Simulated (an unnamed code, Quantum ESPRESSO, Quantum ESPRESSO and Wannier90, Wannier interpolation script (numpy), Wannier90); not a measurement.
## Spin Hall response of CaTl

Aim: the intrinsic spin Hall conductivity of CaTl and its change with filling.

Main program and level: Quantum ESPRESSO and Wannier90; PBE, plane waves, spinors with spin–orbit coupling; Wannier interpolation.

## 1. Starting point

The structure is cubic, space group Pm-3m (No. 221). Conventional cell: a = 3.847 Å, b = 3.847 Å, c = 3.847 Å, α = 90.00°, β = 90.00°, γ = 90.00°. Ca has 8 Tl at 3.33 Å nearest. Nearest to Tl lie 8 Ca at 3.33 Å. Farther neighbours are not listed.

The cell is taken from the Crystallography Open Database. 

## 2. The state with spin–orbit coupling

A spin Hall current needs spin–orbit coupling here, so the states are spinors from the start. The run fixes the density and the energy scale for the windows of the Wannier step.

Contents of scf.in:

```
&control
  calculation = 'scf', prefix = 'w', outdir = './tmp', pseudo_dir = './pseudo'
/
&system
  ibrav = 0, nat = 2, ntyp = 2
  ecutwfc = 58
  occupations = 'smearing', smearing = 'fd', degauss = 0.003675
  nbnd = 47
  noncolin = .true., lspinorb = .true.
/
&electrons
  conv_thr = 1e-09, mixing_beta = 0.4, mixing_mode = 'plain', electron_maxstep = 100
/
CELL_PARAMETERS angstrom
 3.84700000 0.00000000 0.00000000
 0.00000000 3.84700000 0.00000000
 0.00000000 0.00000000 3.84700000
ATOMIC_SPECIES
 Ca 1.0 Ca.upf
 Tl 1.0 Tl.upf
ATOMIC_POSITIONS crystal
 Ca 0.00000000 0.00000000 0.00000000
 Tl 0.50000000 0.50000000 0.50000000
K_POINTS automatic
 6 6 6 0 0 0
```

Launch:

```console
> OMP_NUM_THREADS=1 mpirun -n 2 pw.x -nk 2 -in scf.in > scf.out
```

What it wrote:

```text
[excerpt: banner, timings and solver notes left out]
Program PWSCF v.7.5 starts
     bravais-lattice index     =            0
     lattice parameter (alat)  =       7.2698  a.u.
     unit-cell volume          =     384.2051 (a.u.)^3
     number of atoms/cell      =            2
     number of atomic types    =            2
     number of electrons       =        23.00
     number of Kohn-Sham states=           47
     kinetic-energy cutoff     =      58.0000  Ry
     charge density cutoff     =     232.0000  Ry
     scf convergence threshold =      1.0E-09
     mixing beta               =       0.4000
     number of iterations used =            8  plain     mixing
     Exchange-correlation= PBE
                           (   1   4   3   4   0   0   0)
     Non magnetic calculation with spin-orbit
     celldm(1)=   7.269776  celldm(2)=   0.000000  celldm(3)=   0.000000
     celldm(4)=   0.000000  celldm(5)=   0.000000  celldm(6)=   0.000000
     crystal axes: (cart. coord. in units of alat)
               a(1) = (   1.000000   0.000000   0.000000 )
               a(2) = (   0.000000   1.000000   0.000000 )
               a(3) = (   0.000000   0.000000   1.000000 )
     reciprocal axes: (cart. coord. in units 2 pi/alat)
               b(1) = (  1.000000  0.000000  0.000000 )
               b(2) = (  0.000000  1.000000  0.000000 )
               b(3) = (  0.000000  0.000000  1.000000 )
     PseudoPot. # 1 for Ca read from file:
     ./pseudo/Ca.upf
     Pseudo is Norm-conserving + core correction, Zval = 10.0
     Generated using ONCVPSP code by D. R. Hamann
     PseudoPot. # 2 for Tl read from file:
     ./pseudo/Tl.upf
     Pseudo is Norm-conserving + core correction, Zval = 13.0
     Generated using ONCVPSP code by D. R. Hamann
     atomic species   valence    mass     pseudopotential
     Ca               10.00     1.00000     Ca( 1.00)
     Tl               13.00     1.00000     Tl( 1.00)
     48 Sym. Ops., with inversion, found
   Cartesian axes
     site n.     atom                  positions (alat units)
         1        Ca     tau(   1) = (   0.0000000   0.0000000   0.0000000  )
         2        Tl     tau(   2) = (   0.5000000   0.5000000   0.5000000  )
     number of k points=    20  Fermi-Dirac smearing, width (Ry)=  0.0037
                       cart. coord. in units 2pi/alat
        k(    1) = (   0.0000000   0.0000000   0.0000000), wk =   0.0046296
        k(    2) = (   0.0000000   0.0000000   0.1666667), wk =   0.0277778
[... cut ...]
    17.4351  17.4351  20.0131  20.0131  23.7731  23.7732  24.1645
          k = 0.3333 0.3333-0.5000 (  2876 PWs)   bands (ev):
   -31.9801 -31.9801 -13.2850 -13.2850 -12.9182 -12.9182 -12.9009 -12.9009
    -3.0718  -3.0718  -3.0612  -3.0612  -0.9917  -0.9917  -0.8451  -0.8451
    -0.8097  -0.8097   4.2977   4.2977   7.8434   7.8434   8.8451   8.8451
     9.9653   9.9653  12.2227  12.2227  12.3451  12.3451  13.0493  13.0493
    14.4033  14.4033  15.8330  15.8330  15.9695  15.9695  16.3349  16.3349
    17.4510  17.4510  19.0037  19.0037  24.5221  24.5221  25.4838
          k = 0.3333-0.5000-0.5000 (  2892 PWs)   bands (ev):
   -31.9787 -31.9787 -13.2907 -13.2907 -12.9246 -12.9246 -12.9068 -12.9068
    -3.0661  -3.0661  -3.0590  -3.0590  -1.0032  -1.0032  -0.8279  -0.8279
    -0.7881  -0.7881   4.7573   4.7573   7.7950   7.7950   8.4740   8.4740
     9.5450   9.5450  12.1371  12.1371  13.1580  13.1580  13.2168  13.2168
    14.2891  14.2891  14.8760  14.8760  16.0878  16.0878  16.8160  16.8160
    17.0299  17.0299  17.5487  17.5487  25.9688  25.9689  26.4113
          k =-0.5000-0.5000-0.5000 (  2872 PWs)   bands (ev):
   -31.9771 -31.9771 -13.2964 -13.2964 -12.9223 -12.9223 -12.9223 -12.9223
    -3.0566  -3.0566  -3.0566  -3.0566  -1.0109  -1.0109  -0.7861  -0.7861
    -0.7861  -0.7861   5.3974   5.3974   7.5963   7.5963   8.4549   8.4549
     8.4549   8.4549  13.4288  13.4288  13.4288  13.4288  13.5120  13.5120
    14.3061  14.3061  14.3061  14.3061  15.8720  15.8720  16.2899  16.2899
    16.4458  16.4458  16.4458  16.4458  27.8645  27.8645  29.0100
     the Fermi energy is     9.5861 ev
!    total energy              =    -198.81872174 Ry
     estimated scf accuracy    <          1.1E-11 Ry
     smearing contrib. (-TS)   =      -0.00072474 Ry
     internal energy E=F+TS    =    -198.81799700 Ry
     The total energy is F=E-TS. E is the sum of the following terms:
     one-electron contribution =     -49.73934917 Ry
     hartree contribution      =      37.46649959 Ry
     xc contribution           =     -52.87716085 Ry
     ewald contribution        =    -133.66798657 Ry
     convergence has been achieved in   9 iterations
     XML data file, charge density, pseudopotentials, collected wavefunctions
     Called by init_run:
     Called by electrons:
     Called by c_bands:
     Called by *egterg:
     Called by h_psi:
                                        0.00s GPU  (     497 calls)
     General routines
     Parallel routines
=------------------------------------------------------------------------------=
   JOB DONE.
=------------------------------------------------------------------------------=
=------------------------------------------------------------------------------=
   JOB DONE.
=------------------------------------------------------------------------------=
```

Run time: 36 s. Hardware: 2 MPI ranks of Arm Neoverse V2, shared host; 73 s of CPU time.

Numbers from this step:

```
Fermi energy : 9.586 eV
```

The run, held to time reversal, converged; its Fermi energy lies at 9.59 eV on this program's zero.

## 3. Reference path

A path that lies mostly off the mesh serves as the test of the interpolation.

Contents of bands.in:

```
&control
  calculation = 'bands', prefix = 'w', outdir = './tmp', pseudo_dir = './pseudo', verbosity = 'low'
/
&system
  ibrav = 0, nat = 2, ntyp = 2
  ecutwfc = 58
  occupations = 'smearing', smearing = 'fd', degauss = 0.003675
  nbnd = 47
  noncolin = .true., lspinorb = .true.
/
&electrons
  conv_thr = 1e-09, mixing_beta = 0.4, mixing_mode = 'plain', electron_maxstep = 100, diago_full_acc = .true.
/
CELL_PARAMETERS angstrom
 3.84700000 0.00000000 0.00000000
 0.00000000 3.84700000 0.00000000
 0.00000000 0.00000000 3.84700000
ATOMIC_SPECIES
 Ca 1.0 Ca.upf
 Tl 1.0 Tl.upf
ATOMIC_POSITIONS crystal
 Ca 0.00000000 0.00000000 0.00000000
 Tl 0.50000000 0.50000000 0.50000000
K_POINTS crystal_b
6
 0.00000000 0.00000000 0.00000000 10
 0.00000000 0.50000000 0.00000000 10
 0.50000000 0.50000000 0.00000000 10
 0.00000000 0.00000000 0.00000000 10
 0.50000000 0.50000000 0.50000000 10
 0.00000000 0.50000000 0.00000000 10
```

Launch:

```console
> OMP_NUM_THREADS=1 mpirun -n 2 pw.x -nk 2 -in bands.in > bands.out
```

What it wrote:

```text
[excerpt: banner, timings and solver notes left out]
[banner, memory and clock lines left out]
     bravais-lattice index     =            0
     lattice parameter (alat)  =       7.2698  a.u.
     unit-cell volume          =     384.2051 (a.u.)^3
     number of atoms/cell      =            2
     number of atomic types    =            2
     number of electrons       =        23.00
     number of Kohn-Sham states=           47
     kinetic-energy cutoff     =      58.0000  Ry
     charge density cutoff     =     232.0000  Ry
     Exchange-correlation= PBE
[...]
k = 0.0000 0.5000 0.0000 (  2874 PWs)   bands (ev):
   -31.9890 -31.9890 -13.2594 -13.2594 -12.9048 -12.9048 -12.8372 -12.8372
    -3.1026  -3.1026  -3.0593  -3.0593  -0.9732  -0.9732  -0.8744  -0.8744
    -0.8733  -0.8733   2.9318   2.9318   6.1631   6.1631  10.9943  10.9943
    11.1046  11.1046  11.4397  11.4397  13.5249  13.5249  14.1647  14.1647
    16.2357  16.2357  16.6094  16.6094  17.5015  17.5015  17.8489  17.8489
    18.5969  18.5969  18.7533  18.7533  19.2273  19.2273  21.9838
     XML data file, pseudopotentials, collected wavefunctions
                                        0.00s GPU  (    1537 calls)
                                        0.00s GPU  (    1537 calls)
```

It took 91 s on 2 MPI ranks; 3 min of CPU time.

## 4. Non-self-consistent run

This interface needs every point of a uniform mesh, without symmetry, and many empty states for the outer window.

Contents of nscf.in:

```
&control
  calculation = 'nscf', prefix = 'w', outdir = './tmp', pseudo_dir = './pseudo', verbosity = 'low'
/
&system
  ibrav = 0, nat = 2, ntyp = 2
  ecutwfc = 58
  occupations = 'smearing', smearing = 'fd', degauss = 0.003675
  nbnd = 72
  noncolin = .true., lspinorb = .true.
  nosym = .true., noinv = .true.
/
&electrons
  conv_thr = 1e-09, mixing_beta = 0.4, mixing_mode = 'plain', electron_maxstep = 100, diago_full_acc = .true.
/
CELL_PARAMETERS angstrom
 3.84700000 0.00000000 0.00000000
 0.00000000 3.84700000 0.00000000
 0.00000000 0.00000000 3.84700000
ATOMIC_SPECIES
 Ca 1.0 Ca.upf
 Tl 1.0 Tl.upf
ATOMIC_POSITIONS crystal
 Ca 0.00000000 0.00000000 0.00000000
 Tl 0.50000000 0.50000000 0.50000000
K_POINTS crystal
64
 0.0000000000 0.0000000000 0.0000000000 0.01562500
 0.0000000000 0.0000000000 0.2500000000 0.01562500
 0.0000000000 0.0000000000 0.5000000000 0.01562500
 ... (the rest of the uniform mesh)
```

Launch:

```console
> OMP_NUM_THREADS=1 mpirun -n 2 pw.x -nk 2 -in nscf.in > nscf.out
```

What it wrote:

```text
[excerpt: banner, timings and solver notes left out]
[banner, memory and clock lines left out]
     bravais-lattice index     =            0
     lattice parameter (alat)  =       7.2698  a.u.
     unit-cell volume          =     384.2051 (a.u.)^3
     number of atoms/cell      =            2
     number of atomic types    =            2
     number of electrons       =        23.00
     number of Kohn-Sham states=           72
     kinetic-energy cutoff     =      58.0000  Ry
     charge density cutoff     =     232.0000  Ry
[...]
14.7531  14.7531  14.9818  14.9818  17.1008  17.1008  18.5720  18.5720
    18.7320  18.7320  21.1755  21.1755  21.8768  21.8768  22.0553  22.0553
    24.0227  24.0227  25.0576  25.0576  26.6888  26.6888  27.1223  27.1223
    27.8025  27.8025  27.8114  27.8114  28.5699  28.5699  31.0957  31.0957
    32.8673  32.8673  32.9520  32.9520  35.0346  35.0346  35.2888  35.2888
     the Fermi energy is     9.5086 ev
     (compare with:     9.5861 eV, computed in scf)
     XML data file, pseudopotentials, collected wavefunctions
                                        0.00s GPU  (    1709 calls)
                                        0.00s GPU  (    1709 calls)
```

Run time: 3 min. Hardware: 2 MPI ranks; 6.1 min of CPU time.

## 5. Overlaps, projections and spin matrices

Overlaps between neighbouring points give spreads and the position operator; the spin matrices serve the spin current.

Contents of pw2wan.in:

```
&inputpp
  outdir = './tmp', prefix = 'w', seedname = 'w'
  write_mmn = .true., write_amn = .true., write_spn = .true., spn_formatted = .true.
/
```

Launch:

```console
> OMP_NUM_THREADS=1 mpirun -n 2 pw2wannier90.x -in pw2wan.in > pw2wannier90.out
```

What it wrote:

```text
[excerpt: banner, timings and solver notes left out]
[banner, memory and clock lines left out]
     Reading nscf_save data
     ./tmp/w.save/
     IMPORTANT: XC functional enforced from input :
     Exchange-correlation= PBE
                           (   1   4   3   4   0   0   0)
     Any further DFT definition will be discarded
     Please, verify this is what you really want
     Reading collected, re-writing distributed wavefunctions
      Spin CASE ( non-collinear )
  Wannier mode is: standalone
  -----------------
  *** Reading nnkp
  -----------------
[...]
0.000000    0.000000    0.000000  1  1  1    1.000000
[... cut ...]
  *** Compute  A projections
  Number of local k points =       64
  AMN calculated
  ---------------
  *** Compute  M
  ---------------
  Number of local k points =       64
  MMN calculated
  ------------------
  *** Compute  Spin
  ------------------
  Number of local k points =       64
  SPIN calculated
  *** Orbital terms are not computed
  *** SHC terms are not computed
  ----------------
  *** Write bands
  ----------------
  *** Plot info is not printed
  *** Parity info is not printed
  ------------
  *** Stop pp
  ------------
     Internal routines:
     Internal routines:
```

Run time: 30 s. Hardware: 2 MPI ranks; 60 s of CPU time.

## 6. Wannier90

The subspace is chosen for smoothness across the zone with the frozen states kept; with no localisation steps the functions are the projections of the trial orbitals on that subspace.

Contents of w.win:

```
num_wann = 26
num_bands = 54
exclude_bands = 1-18
dis_win_max = 32.87
dis_froz_max = 12.59
dis_num_iter = 100
dis_conv_tol = 1e-7
dis_mix_ratio = 0.8
num_iter = 0
conv_tol = 1e-6
conv_window = 4
num_print_cycles = 50
guiding_centres = true
spinors = true
spn_formatted = true
write_u_matrices = true
begin projections
f=0.000000,0.000000,0.000000:s;p;d
f=0.500000,0.500000,0.500000:s;p
end projections
begin unit_cell_cart
ang
 3.84700000 0.00000000 0.00000000
 0.00000000 3.84700000 0.00000000
 0.00000000 0.00000000 3.84700000
end unit_cell_cart
begin atoms_frac
Ca 0.00000000 0.00000000 0.00000000
Tl 0.50000000 0.50000000 0.50000000
end atoms_frac
mp_grid = 4 4 4
begin kpoints
 0.0000000000 0.0000000000 0.0000000000
 0.0000000000 0.0000000000 0.2500000000
 0.0000000000 0.0000000000 0.5000000000
 ... (the rest of the uniform mesh)
end kpoints
```

Launch:

```console
> OMP_NUM_THREADS=1 mpirun -n 2 wannier90.x w > wannier90.out
```

What it wrote:

```text
[excerpt: banners, tables of k-points and intermediate centres left out]
                                    SYSTEM
                                    ------
                              Lattice Vectors (Ang)
                    a_1     3.847000   0.000000   0.000000
                    a_2     0.000000   3.847000   0.000000
                    a_3     0.000000   0.000000   3.847000
                   Unit Cell Volume:      56.93333  (Ang^3)
                        Reciprocal-Space Vectors (Ang^-1)
                    b_1     1.633269   0.000000   0.000000
                    b_2     0.000000   1.633269   0.000000
                    b_3     0.000000   0.000000   1.633269
 *----------------------------------------------------------------------------*
 |   Site       Fractional Coordinate          Cartesian Coordinate (Ang)     |
 +----------------------------------------------------------------------------+
 | ca   1   0.00000   0.00000   0.00000   |    0.00000   0.00000   0.00000    |
 | tl   1   0.50000   0.50000   0.50000   |    1.92350   1.92350   1.92350    |
 *----------------------------------------------------------------------------*
                                ------------
                                K-POINT GRID
                                ------------
             Grid size =  4 x  4 x  4      Total points =   64
 *---------------------------------- MAIN ------------------------------------*
 |  Number of Wannier Functions               :                26             |
 |  Number of Objective Wannier Functions     :                26             |
 |  Number of input Bloch states              :                54             |
[... cut ...]
 *------------------------------- WANNIERISE ---------------------------------*
[... further iterations ...]
 | Iter  Delta Spread     RMS Gradient      Spread (Ang^2)  |<-- CONV
 +--------------------------------------------------------------------+<-- CONV
 Initial State
      0     0.574E+02     0.0000000000       57.4047536260  <-- CONV
 Final State
  WF centre and spread    1  ( -0.000000, -0.000000, -0.000000 )     2.95303894
  WF centre and spread    2  ( -0.000000, -0.000000,  0.000000 )     2.95303894
  WF centre and spread    3  ( -0.000000,  0.000000,  0.000000 )     3.28045541
  WF centre and spread    4  ( -0.000000,  0.000000, -0.000000 )     3.28045540
  WF centre and spread    5  ( -0.000000,  0.000000,  0.000000 )     3.28046026
  WF centre and spread    6  (  0.000000, -0.000000,  0.000000 )     3.28046026
  WF centre and spread    7  (  0.000000, -0.000000, -0.000000 )     3.28046026
  WF centre and spread    8  ( -0.000000,  0.000000,  0.000000 )     3.28046026
  WF centre and spread    9  ( -0.000000,  0.000000,  0.000000 )     1.51921650
  WF centre and spread   10  ( -0.000000,  0.000000, -0.000000 )     1.51921650
  WF centre and spread   11  ( -0.000000,  0.000000,  0.000000 )     1.41235445
  WF centre and spread   12  (  0.000000, -0.000000, -0.000000 )     1.41235445
  WF centre and spread   13  (  0.000000, -0.000000, -0.000000 )     1.41235445
  WF centre and spread   14  ( -0.000000, -0.000000, -0.000000 )     1.41235445
  WF centre and spread   15  (  0.000000, -0.000000,  0.000000 )     1.51921705
  WF centre and spread   16  (  0.000000, -0.000000,  0.000000 )     1.51921705
  WF centre and spread   17  ( -0.000000, -0.000000, -0.000000 )     1.41235406
  WF centre and spread   18  (  0.000000, -0.000000,  0.000000 )     1.41235406
  WF centre and spread   19  (  1.923500,  1.923500,  1.923500 )     1.75095162
  WF centre and spread   20  (  1.923500,  1.923500,  1.923500 )     1.75095162
  WF centre and spread   21  (  1.923500,  1.923500,  1.923500 )     2.29383580
  WF centre and spread   22  (  1.923500,  1.923500,  1.923500 )     2.29383580
  WF centre and spread   23  (  1.923500,  1.923500,  1.923500 )     2.29383900
  WF centre and spread   24  (  1.923500,  1.923500,  1.923500 )     2.29383900
  WF centre and spread   25  (  1.923500,  1.923500,  1.923500 )     2.29383900
  WF centre and spread   26  (  1.923500,  1.923500,  1.923500 )     2.29383900
  Sum of centres and spreads ( 15.388000, 15.388000, 15.388000 )    57.40475363
         Spreads (Ang^2)       Omega I      =    34.800678717
        ================       Omega D      =     0.000520153
                               Omega OD     =    22.603554757
    Final Spread (Ang^2)       Omega Total  =    57.404753626
 Writing checkpoint file w.chk... done
 *---------------------------------------------------------------------------*
 |                               PLOTTING                                    |
 *---------------------------------------------------------------------------*
 All done: wannier90 exiting
```

This step gave:

```
gauge-invariant spread : 34.80 Å²
diagonal spread        : 5.20e-4 Å²
off-diagonal spread    : 22.60 Å²
total spread           : 57.40 Å²
```

(Continued in part 2 of 2.)

[Logs and program files are shortened in this print: banners, set-up blocks, solver, clock and traceback lines can be left out without a mark of their own.]

[Logs are printed without paths, hosts, clocks, repeated set-up lines and the standing remarks that a program may print on its own settings, such as how far it seeks lower states.]

[Hosts, paths, dates, database ids (printed as entryN), source tags and the programs' standing remarks are cut or masked in the printed files.]

[Where a cell is said to come from a database of computed structures, the database is the Materials Project.]

[Lattice constants of own cells that a recipe calls measured were typed without a cited source.]
